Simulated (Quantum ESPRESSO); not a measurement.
# Angle-resolved view of monolayer ZrBrN, part 3 of 3

Aim: the bands that angle-resolved photoemission would see on monolayer ZrBrN, and the vacuum level.

Quantum ESPRESSO 7.5; DFT, PBEsol, plane waves, ultrasoft GBRV pseudopotentials, scalar-relativistic.

So far. Step 2 (The crystal that the slab is cut from): At this level the gap is 1.60 eV on the k-mesh of the self-consistent run, which can miss the band edges.

**7. Bands by layer**

The bands are solved at chosen points on the fixed potential, and their plane-wave coefficients give each state's share by layer.

Contents of bands.in:

```
&control
  calculation = 'bands'
  prefix = 'pes'
  outdir = './tmp'
  pseudo_dir = './pp'
  verbosity = 'high'
/
&system
  ibrav = 0
  nat = 6
  ntyp = 3
  ecutwfc = 40.0
  ecutrho = 200.0
  occupations = 'smearing'
  nbnd = 32
  smearing = 'fd'
  degauss = 0.00147
/
&electrons
  conv_thr = 3.6e-08
  mixing_beta = 0.3
  electron_maxstep = 120
  mixing_mode = 'local-TF'
  diago_full_acc = .true.
/
ATOMIC_SPECIES
Br 79.9040 br_pbesol_v1.4.uspp.F.UPF
Zr 91.2240 zr_pbesol_v1.uspp.F.UPF
N 14.0070 n_pbesol_v1.2.uspp.F.UPF
CELL_PARAMETERS angstrom
 3.599180460 -0.000000000 0.000000000
 -1.799590230 3.116981710 0.000000000
 0.000000000 0.000000000 21.555178570
ATOMIC_POSITIONS crystal
Br 0.000000000 0.000000000 0.650807710
Zr 0.333333330 0.666666670 0.559987440
N 0.666666670 0.333333330 0.539932020
N 0.333333330 0.666666670 0.460067980
Zr 0.666666670 0.333333330 0.440012560
Br 0.000000000 0.000000000 0.349192290
K_POINTS crystal
48
 0.33333333 0.33333333 0.00000000 1
 0.31666667 0.31666667 0.00000000 1
 0.30000000 0.30000000 0.00000000 1
 0.28333333 0.28333333 0.00000000 1
 0.26666667 0.26666667 0.00000000 1
 0.25000000 0.25000000 0.00000000 1
 ! [... 40 more points ...]
 0.36666667 0.26666667 0.00000000 1
 0.35000000 0.30000000 0.00000000 1
```

Launch:

```bash
$ OMP_NUM_THREADS=1 mpirun -n 4 pw.x -nk 4 -in bands.in > bands.out
```

Elapsed: 28 s, on 4 MPI ranks of AMD EPYC 9R45, shared host.

A(k,E), total over k along the path and E. Zero: valence-band maximum.

Ten even steps from '0' (0.0 eV⁻¹) to '9' (5.1 eV⁻¹), each cell a mean:
```
321135541135554203422467643223
567543115400100353356666765655
444554321254346423343333345544
000145565546663433346544530000
123212233453335665633344213321
110220011235553100000000021011
133000000000000000000000001321
100000000000000000000000000001
000000000000000000000000000000
000000001223233200000000000000
323212322247984333221000012323
001221336574247655444678754210
656789855610001454677877643456
665454454332333356464420146666
784323455310001356522256755787
768976642568887522577765678657
456665567889998987666654455554
433333333320002333321000000334
000000000000000000002233322000
000000000000000000000000000000
000000000000000000000000000000
000000000000000000000000000000
```
Columns: k along the path (Å⁻¹) from 0 to 2.75; rows upwards: E (eV) from -7.11 to 5.67.

A(k,E), top over k along the path and E. Zero: valence-band maximum.

Ten even steps from '_' (0.00 eV⁻¹) to '@' (2.27 eV⁻¹), each cell a mean:
```
::..____..----::....::======--..__..::....::------::......::
----==--::..__..::::__________..--::::----==========--==----
::::::----::....__..::::::::--::....::::::::::..::::------::
________..::::----::::------::::......::::..........________
____..______......::::......::--::::::..........____....____
__________________....::::::..______________________________
____________________________________________________________
____________________________________________________________
____________________________________________________________
__________________..............____________________________
__________........::==##@@%%==::::::....____________________
________....::--++++##==::==##**++++----::::::::::::....____
------==++****====++..______..==++--++++****##**++--::::----
::--::--==--::====::::::::::::::==++--------::__..==++--::::
**##==--::--------::..________::::----::....--========**##**
**++**##++==--::__..::------::..__..::------------========**
..::--::--::::::::--::--::--::--------====++==----==----::::
--::::::............__________........________________::::--
__________________________________________............______
____________________________________________________________
____________________________________________________________
____________________________________________________________
```
Columns: k along the path (Å⁻¹) from 0 to 2.75; rows upwards: E (eV) from -7.11 to 5.67.

A(k,E), middle over k along the path and E. Zero: valence-band maximum.

Ten even steps from '0' (0.0 eV⁻¹) to '9' (3.6 eV⁻¹), each cell a mean:
```
210023331000000002322355432212
344322113300000232133433433433
233333210132224312232221234332
000134454324442322245544530000
123212233343334544532344213321
100230001124442100000000121011
133100000000000000000000002331
100000000000000000000000000001
000000000000000000000000000000
000000000122222100000000000000
333211211001110112211000013333
001220001010001001113578753210
434455421100000111223321222234
653222221111111112342100013456
121011134200000244211134432221
123433332567776522455654455321
344444566889998877432211122333
221223322320002323321000000222
000000000000000000002222221000
000000000000000000000000000000
000000000000000000000000000000
000000000000000000000000000000
```
Columns: k along the path (Å⁻¹) from 0 to 2.75; rows upwards: E (eV) from -7.11 to 5.67.

Peaks of A(k,E) at the labelled points: for each region the eleven nearest the zero at most, each over 6 % of that point's highest, and the highest may be left out; weight and spread sum the levels within three half widths or 0.3 eV, so near peaks share levels. Peaks of the spectral function, the first 40 of 99 rows:

```
point  weight on  E (eV)  A (1/eV)  weight near the peak  rms spread of levels (eV)
    K      total   -4.27      12.7                     2                          0
    K      total   -3.75     6.456                     1                          0
    K      total   -3.29     12.74                     2                          0
    K      total   -2.79     11.46                     2                      0.018
    K      total   -2.29     12.94                     2                          0
    K      total   -1.53     12.65                     2                          0
    K      total   -0.37     6.415                     1                          0
    K      total    1.65     6.334                     1                          0
    K      total    2.77     6.383                     1                          0
    K      total    4.51     12.53                     2                          0
    K      total    5.05     7.003                     2                      0.074
    K        top   -4.27     3.991                  0.63                          0
    K        top   -3.73     0.395                 0.044                          0
    K        top   -3.29     5.731                 0.907                          0
    K        top   -2.79      5.03                 0.886                      0.018
    K        top   -2.29     2.003                 0.302                          0
    K        top   -1.53     3.008                 0.476                          0
    K        top    1.65      0.73                 0.115                          0
    K        top    2.77     0.991                 0.155                          0
    K        top    4.51     3.512                 0.561                          0
    K        top    5.05     1.857                 0.559                      0.074
    K        top    5.21     2.055                 0.559                      0.074
    K     middle   -4.27     4.716                 0.739                          0
    K     middle   -3.75     5.671                 0.911                          0
    K     middle   -3.29     1.284                 0.185                          0
    K     middle   -2.79     1.404                 0.227                      0.018
    K     middle   -2.29     8.928                 1.397                          0
    K     middle   -1.53      6.63                 1.048                          0
    K     middle   -0.37     5.819                 0.911                          0
    K     middle    1.65     4.875                 0.771                          0
    K     middle    2.77     4.402                  0.69                          0
    K     middle    4.51     5.509                 0.878                          0
    K     middle    5.05     3.287                 0.881                      0.073
    Γ      total   -4.05     15.12                     3                       0.03
    Γ      total   -3.49     13.74                     3                      0.053
    Γ      total   -3.39     8.674                     3                      0.053
    Γ      total   -2.31     6.268                     1                          0
    Γ      total   -0.63     14.33                     4                      0.063
    Γ      total   -0.51     14.44                     4                      0.063
    Γ      total   -0.03     6.593                     1                          0
```

States with weight above 0.08 nearest the zero at K of the zone, within the window kept, -5.2 to 5.7 eV (levels that the program groups as degenerate share a row):

```
E (eV)  weight, total  weight, top  weight, middle
 -4.28           2.00         0.63            0.74
 -3.74           1.00         0.04            0.91
 -3.28           2.00         0.91            0.18
 -2.80           1.00         0.44            0.11
 -2.77           1.00         0.44            0.11
 -2.29           2.00         0.30            1.40
 -1.54           2.00         0.48            1.05
 -0.37           1.00         0.04            0.91
  1.64           1.00         0.12            0.77
  2.77           1.00         0.15            0.69
```

States with weight above 0.08 nearest the zero at Γ of the zone, within the window kept, -5.2 to 5.7 eV (levels that the program groups as degenerate share a row):

```
E (eV)  weight, total  weight, top  weight, middle
 -4.00           1.00         0.22            0.57
 -3.50           2.00         0.16            1.68
 -3.39           1.00         0.40            0.20
 -2.32           1.00         0.36            0.27
 -0.64           2.00         0.92            0.17
 -0.51           2.00         0.93            0.14
 -0.03           1.00         0.18            0.63
  2.68           2.00         0.42            1.16
  3.32           1.00         0.16            0.69
  3.79           2.00         0.52            0.96
```

States with weight above 0.08 nearest the zero at M of the zone, within the window kept, -5.2 to 5.7 eV (levels that the program groups as degenerate share a row):

```
E (eV)  weight, total  weight, top  weight, middle
 -3.34           1.00         0.31            0.37
 -3.12           1.00         0.08            0.83
 -2.90           1.00         0.18            0.63
 -2.61           1.00         0.43            0.14
 -1.72           1.00         0.48            0.04
 -1.60           1.00         0.45            0.10
 -1.24           1.00         0.20            0.59
 -0.99           1.00         0.04            0.92
 -0.87           1.00         0.17            0.67
  3.17           1.00         0.10            0.80
```

**8. Constant-energy maps: self-consistent run**

Analysers record intensity over the zone at fixed energy, so the same weights are taken on a square grid of wave vectors.

Contents of scf.in:

```
&control
  calculation = 'scf'
  prefix = 'pes'
  outdir = './tmp'
  pseudo_dir = './pp'
  tprnfor = .true.
/
&system
  ibrav = 0
  nat = 6
  ntyp = 3
  ecutwfc = 40.0
  ecutrho = 200.0
  occupations = 'smearing'
  nbnd = 32
  smearing = 'fd'
  degauss = 0.00147
/
&electrons
  conv_thr = 3.6e-08
  mixing_beta = 0.3
  electron_maxstep = 120
  mixing_mode = 'local-TF'
/
ATOMIC_SPECIES
Br 79.9040 br_pbesol_v1.4.uspp.F.UPF
Zr 91.2240 zr_pbesol_v1.uspp.F.UPF
N 14.0070 n_pbesol_v1.2.uspp.F.UPF
CELL_PARAMETERS angstrom
 3.599180460 -0.000000000 0.000000000
 -1.799590230 3.116981710 0.000000000
 0.000000000 0.000000000 21.555178570
ATOMIC_POSITIONS crystal
Br 0.000000000 0.000000000 0.650807710
Zr 0.333333330 0.666666670 0.559987440
N 0.666666670 0.333333330 0.539932020
N 0.333333330 0.666666670 0.460067980
Zr 0.666666670 0.333333330 0.440012560
Br 0.000000000 0.000000000 0.349192290
K_POINTS automatic
12 12 1 0 0 0
```

Launch:

```bash
$ OMP_NUM_THREADS=1 mpirun -n 4 pw.x -nk 4 -in scf.in > scf.out
```

Run time: 23 s. Hardware: 4 MPI ranks; 92 s of CPU time.

**9. Constant-energy maps**

Changes to bands.in since step 7:

```diff
@@ -41,11 +41,11 @@
 K_POINTS crystal
-48
- 0.33333333 0.33333333 0.00000000 1
- 0.31666667 0.31666667 0.00000000 1
- 0.30000000 0.30000000 0.00000000 1
- 0.28333333 0.28333333 0.00000000 1
- 0.26666667 0.26666667 0.00000000 1
- 0.25000000 0.25000000 0.00000000 1
- ! [... 40 more points ...]
- 0.36666667 0.26666667 0.00000000 1
- 0.35000000 0.30000000 0.00000000 1
+169
+ 0.29484950 -0.25810300 0.00000000 1
+ 0.35361210 -0.28748430 0.00000000 1
+ 0.41237460 -0.31686550 0.00000000 1
+ 0.47113710 -0.34624680 0.00000000 1
+ -0.47010030 -0.37562810 0.00000000 1
+ -0.41133780 -0.40500930 0.00000000 1
+ ! [... 161 more points ...]
+ -0.05876250 0.02938130 0.00000000 1
+ 0.00000000 0.00000000 0.00000000 1
```

Launch:

```bash
$ OMP_NUM_THREADS=1 mpirun -n 4 pw.x -nk 4 -in bands.in > bands.out
```

It took 96 s on 4 MPI ranks.

A(k, E = -0.30 eV), top over kx and ky. Zero: valence-band maximum; centre [0, 0, 0]; axes [1, 0, 0], [0, 1, 0].

Ten even steps from '_' (0.07 eV⁻¹) to '@' (1.17 eV⁻¹):
```
..______________________________________________..
::..__________________________________________..::
--..__________________________________________..--
::..__________________________________________..::
..______________________________________________..
..______________________________________________..
____________________....__....____________________
__________________..::::::::::..__________________
________________..----======----..________________
______________..::--------------::..______________
______________..--------==--------..______________
____________..::------++**++------::..____________
____________..------==**@@**==------..____________
____________..::------++**++------::..____________
______________..--------==--------..______________
______________..::--------------::..______________
________________..----======----..________________
__________________..::::::::::..__________________
____________________....__....____________________
..______________________________________________..
..______________________________________________..
::..__________________________________________..::
--..__________________________________________..--
::..__________________________________________..::
..______________________________________________..
```
Columns: kx (Å⁻¹) from -1.23 to 1.23; rows upwards: ky (Å⁻¹) from -1.23 to 1.23.

A(k, E = -0.80 eV), top over kx and ky. Zero: valence-band maximum; centre [0, 0, 0]; axes [1, 0, 0], [0, 1, 0].

Values in eV⁻¹, 12 rows by 16 columns, each cell a mean:
```
0.41 0.38 0.28 0.16 0.12 0.17 0.33 0.46 0.46 0.33 0.17 0.12 0.16 0.28 0.38 0.41
0.35 0.34 0.23 0.11 0.09 0.14 0.30 0.43 0.43 0.30 0.14 0.09 0.11 0.23 0.34 0.35
0.47 0.44 0.36 0.25 0.19 0.24 0.35 0.47 0.47 0.35 0.24 0.19 0.25 0.36 0.44 0.47
0.43 0.46 0.42 0.43 0.40 0.35 0.35 0.54 0.54 0.35 0.35 0.40 0.43 0.42 0.46 0.43
0.25 0.30 0.39 0.46 0.48 0.56 0.81 1.14 1.14 0.81 0.56 0.48 0.46 0.39 0.30 0.25
0.10 0.12 0.24 0.35 0.37 0.81 1.32 1.86 1.86 1.32 0.81 0.37 0.35 0.24 0.12 0.10
0.10 0.12 0.24 0.35 0.37 0.81 1.32 1.86 1.86 1.32 0.81 0.37 0.35 0.24 0.12 0.10
0.25 0.30 0.39 0.46 0.48 0.56 0.81 1.14 1.14 0.81 0.56 0.48 0.46 0.39 0.30 0.25
0.43 0.46 0.42 0.43 0.40 0.35 0.35 0.54 0.54 0.35 0.35 0.40 0.43 0.42 0.46 0.43
0.47 0.44 0.36 0.25 0.19 0.24 0.35 0.47 0.47 0.35 0.24 0.19 0.25 0.36 0.44 0.47
0.35 0.34 0.23 0.11 0.09 0.14 0.30 0.43 0.43 0.30 0.14 0.09 0.11 0.23 0.34 0.35
0.41 0.38 0.28 0.16 0.12 0.17 0.33 0.46 0.46 0.33 0.17 0.12 0.16 0.28 0.38 0.41
```
Columns: kx (Å⁻¹) from -1.23 to 1.23; rows upwards: ky (Å⁻¹) from -1.23 to 1.23.

Levels are drawn here with a half width of 0.2 eV, so heights of A(k,E) don't compare between steps with other widths.

In the map at -0.30 eV the intensity peaks 0.00 Å⁻¹ from the map's centre (the map runs past the first zone), and 15 % of the points pass 30 % of that peak; the grid step of 0.10 Å⁻¹ is coarse against sharp contours.

**10. Outcome**

- ionisation potential: 6.22 eV
- electron affinity (Kohn–Sham): 4.58 eV
- Zr 4d centre of the filled part above −10 eV, from the plotted curve, layer 3: -3.03 eV

What this shows: The valence top of monolayer ZrBrN lies 6.22 eV below the vacuum and the lowest empty level 4.58 eV. The gap on the path is indirect, from a point between K and Γ to K. At 21.2 eV the valence spectrum has its highest listed peaks within 10.8 eV at 1.8 eV (Br 4p) and 3.6 eV (mixed, Zr 4d leading). At 1486.7 eV the valence spectrum has its highest listed peaks within 13 eV at 1.8 eV (Br 4p), 3.5 eV (Br 4p) and 12.6 eV (N 2s), and the deeper Zr 4p line at 26.2 eV is higher still (without the spin–orbit splitting that a measurement shows). The shell named is the one with most of the intensity, cross sections included, not always the one with most states there. In the main run, from 1486.7 eV towards hard X-rays the Br 4s share grows by 13 points, as its cross section falls more slowly with photon energy than those of the shells it gains on. The structure comes from a computed Materials Project entry, not from a measurement. The affinity uses the Kohn–Sham gap, which is too small, so the true affinity is lower and the true ionisation potential usually higher.

[Logs are printed without paths, hosts, clocks, repeated set-up lines and the standing remarks that a program may print on its own settings, such as how far it seeks lower states.]

[Hosts, paths, dates, database ids (printed as entryN), source tags and the programs' standing remarks are cut or masked in the printed files.]

[Maps of the electrostatic potential energy from the unnamed code leave out the sawtooth potential of an applied field or a dipole correction, so their vacuum need not be flat; work functions include it.]
